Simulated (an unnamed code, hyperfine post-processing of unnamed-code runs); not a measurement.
# Li2CO3: muon and muonium states, part 2 of 2

Wanted: stable muon positions in Li2CO3, their energies and their couplings to electrons and nuclei. The muon is a hydrogen atom in the runs.

unnamed code; PBE.

So far. Step 2 (Start at (0.007, 0.323, 0.063), cell charge +1): Nearest to the muon at the end: O 0.99 Å, O 1.70 Å, C 1.84 Å, Li 1.89 Å, Li 1.89 Å, O 2.13 Å. The second moment of the nuclear dipoles gives a zero-field width Δ of 0.352 μs⁻¹. Step 3 (Start at (0.007, 0.323, 0.063), neutral cell): Nearest to the muon at the end: O 1.03 Å, O 1.59 Å, Li 1.78 Å, C 1.86 Å, C 2.10 Å, Li 2.19 Å.

**4. Start at (0.162, -0.226, 0.751), neutral cell**

Level of this step: DFT, PBE, plane-wave PAW, PAW set soft_2, collinear spin, scalar-relativistic (unnamed code).

The electron is added to the relaxed positive state, to see whether it binds there.

Contents of input.yaml:

```yaml
crystal:
  lattice:
    - [2.22839956, -3.85970126, 0.0]
    - [2.22839956, 3.85970126, 0.0]
    - [0.0, 0.0, 5.1254]
  atoms:
    - { symbol: O, position: [0.2487614421, 0.0261151532, 0.7507188674] }
    - { symbol: O, position: [0.0013152646, 0.7067793294, 0.2507739167] }
    - { symbol: O, position: [0.6725943229, 0.7497200119, 0.7508041355] }
    - { symbol: O, position: [0.7161729433, 0.0012611429, 0.2507881138] }
    - { symbol: O, position: [-0.0205120604, 0.3347882388, 0.7507464856] }
    - { symbol: O, position: [0.2932215906, 0.2842838559, 0.2507374851] }
    - { symbol: C, position: [-0.0504501225, 0.0366684002, 0.7507487867] }
    - { symbol: C, position: [0.0027166531, -0.0035395239, 0.2507556176] }
    - { symbol: Li, position: [0.6611953598, 0.3352892782, 0.4806103241] }
    - { symbol: Li, position: [0.344196366, 0.6537713003, 0.0405435474] }
    - { symbol: Li, position: [0.3442002869, 0.6536955832, 0.460999869] }
    - { symbol: Li, position: [0.6611534766, 0.3353852039, 0.0207953883] }
    - { symbol: H, position: [0.1621844769, -0.2260679741, 0.7507374627], spin: 0.8 }
magnetization:
  spin_polarized: true
kpoints:
  mp_grid: { grid: [3, 3, 2] }
scf:
  lower_state_search: "off"
  occupations: { method: fermi_dirac, width: 0.02 }
hamiltonian:
  xc: pbe
output:
  efg:
    contact_densities: true
    quadrupole_moments_barn: { O: -0.02558, Li: -0.0401 }
  forces: true
# [... lines on directions and stored grids left out ...]
relax:
  f_tol: 0.03
  max_steps: 35
```

The run is started by

```
$ dft run input.yaml --threads 2 --pin off --max-ram 5120MiB --backend cpu --events-out ev --progress --plain --runs-dir out
```

Numbers of over 12 decimals in the logs are rounded to 6 here.

What it wrote:

```text
[...]
Crystal: 13 atoms, lattice volume = 88.167 Å³
Basis set: ecut = 420 eV, 1763 PW (Γ), exchange–correlation on 60×60×72 points (8 copies of the dense FFT grid, shifted against one another)
Bands: 42, of which v1, the nominal top of the filled ones, is band 29 counted from 1 (28 counted from 0)
Symmetry: 1 space group operations
[...]
k-points: 10 of 18 (time reversal used)
[...]
Starting moments: Σ|m| = 0.8 μB on 1 of 13 sites
[...]
SCF iter   1: F=—  HF=-4747.324985 eV  |F-HF|=—  |Δ(HF+E_count)|=         —  Δρ=5.96e-2 (↑5.95e-2 ↓5.96e-2)  dr2=1.11e1  dr2_m=2.51e-1  M=0.000 μB ∫|m|=0.176 μB  β_m=0.30  ethr=3.10e-3  ⟨swp⟩=6.0  Hψ=3639  notcnv=0  defer=35
[...]
--- Band table (eV; the first three rows and the last of 20) ---
[...]
--- Relaxed structure (17 steps of the walk, 17 accepted, 0 SCFs on fresh bases) ---
  F+E_penalty+E_count = -4745.19650267 eV   max|allowed force component| = 1.665e-2 eV/Å
  atoms:
    - { symbol: O, position: [0.260352, 0.012076, 0.746938] }
    - { symbol: O, position: [-0.00422176, 0.713632, 0.241953] }
    - { symbol: O, position: [0.674368, 0.733369, 0.755312] }
    - { symbol: O, position: [0.705046, 0.010125, 0.257600] }
    - { symbol: O, position: [-0.017580, 0.325343, 0.755261] }
    - { symbol: O, position: [0.292283, 0.297152, 0.244939] }
    - { symbol: C, position: [-0.043092, 0.024595, 0.806919] }
    - { symbol: C, position: [-0.00526074, 0.00738069, 0.208334] }
    - { symbol: Li, position: [0.663132, 0.340991, 0.484892] }
    - { symbol: Li, position: [0.343003, 0.665918, 0.036500] }
    - { symbol: Li, position: [0.346434, 0.656414, 0.462728] }
    - { symbol: Li, position: [0.659803, 0.343158, 0.014481] }
    - { symbol: H, position: [0.162483, -0.242004, 0.743902] }
[key lines of the parts left out:]
SCF converged after 7 iterations
Magnetization: -0.0000 μB (28.5000 up, 28.5000 down)
Free energy (F): -4745.196503 eV
Fermi energy:    8.094413 eV
```

It took 71 s on 2 threads of Arm Neoverse V2, shared host; peak memory 0.38 GiB.

The steps of the relaxation:

```
step  energy less that of the first step (eV)  largest force component (eV/Å)
   1                                   0.0000                          2.8593
   2                                  -0.2278                          0.9653
   3                                  -0.2713                          0.1336
   4                                  -0.2727                          0.1136
   5                                  -0.2756                          0.0818
   6                                  -0.2760                          0.0470
   7                                  -0.2762                          0.0204
   8                                  -0.2764                          0.0855
   9                                  -0.2790                          0.3066
  10                                  -0.3109                          1.0411
  11                                  -0.4503                          1.0059
  12                                  -0.6590                          2.1197
  13                                  -0.7172                          1.7582
  14                                  -0.8210                          0.2544
  15                                  -0.8253                          0.1231
  16                                  -0.8260                          0.0502
  17                                  -0.8275                          0.0166
```

The atoms that moved most (Å):

```
atom      dx      dy      dz  length
  C7  -0.011  -0.075   0.288   0.298
  C8   0.007   0.073  -0.217   0.229
  O1  -0.005  -0.099  -0.019   0.101
  O4  -0.005   0.077   0.035   0.085
  O3  -0.032  -0.070   0.023   0.081
 H13  -0.035  -0.063  -0.035   0.080
  O6   0.027   0.053  -0.030   0.067
  O2   0.003   0.048  -0.045   0.066
```

The relaxed structure:

```xyz
13
Lattice="2.2284 -3.8597 0.0000 2.2284 3.8597 0.0000 0.0000 0.0000 5.1254" Properties=species:S:1:pos:R:3 pbc="T T T"
O     0.6071   -0.9583    3.8284
O     1.5808    2.7707    1.2401
O     3.1370    0.2277    3.8713
O     1.5937   -2.6822    1.3203
O     0.6858    1.3236    3.8710
O     1.3135    0.0188    1.2554
C    -0.0412    0.2613    4.1358
C     0.0047    0.0488    1.0678
Li    2.2376   -1.2434    2.4853
Li    2.2483    1.2464    0.1871
Li    2.2347    1.1964    2.3717
Li    2.2350   -1.2222    0.0742
H    -0.1772   -1.5612    3.8128
```

Nearest to the muon at the end: O 0.99 Å, O 1.68 Å, Li 1.82 Å, Li 1.84 Å, C 1.86 Å, O 2.12 Å. The cell's moment is 0.00 μB: the start moment was lost and the run ended unpolarised, so it gives no muonium coupling; whether a polarised solution lies lower at this site wasn't tested.

**5. The sites together**

```
start  cell charge  energy above the lowest of this charge (eV)  nearest atoms (Å)  A_iso (MHz)  Δ (μs⁻¹)
    1           +1                                         0.00     O 0.99, O 1.70            -     0.352
    1            0                                         0.00     O 1.03, O 1.59            -         -
    2           +1                                         0.00     O 0.99, O 1.70            -     0.352
    2            0                                         0.05     O 0.99, O 1.68            -         -
```

**6. What came out**

```json
{
 "lowest site found, positive muon": "O 0.99, O 1.70 Å; Δ 0.352 μs⁻¹",
 "lowest site found, neutral cell": "O 1.03, O 1.59 Å; no coupling read"
}
```

What this shows: The positive muon binds to one O at 0.99 Å. In zero field the polarisation of the positive muon would relax on a scale of 1/Δ = 2.8 μs. Only a few starting points were tried, so a lower site may exist. The muon is held at rest: its zero-point motion, several tenths of an eV, can reorder sites and changes contact couplings. A charged cell sits in a uniform background, and the muon's images lie only 4.5 Å apart, which can shift site energies by tenths of an eV. Semilocal functionals tend to spread the electron of a neutral centre too far.

[Logs are printed without paths, hosts, clocks, repeated set-up lines and the standing remarks that a program may print on its own settings, such as how far it seeks lower states.]

[Hosts, paths, dates, database ids (printed as entryN), source tags and the programs' standing remarks are cut or masked in the printed files.]
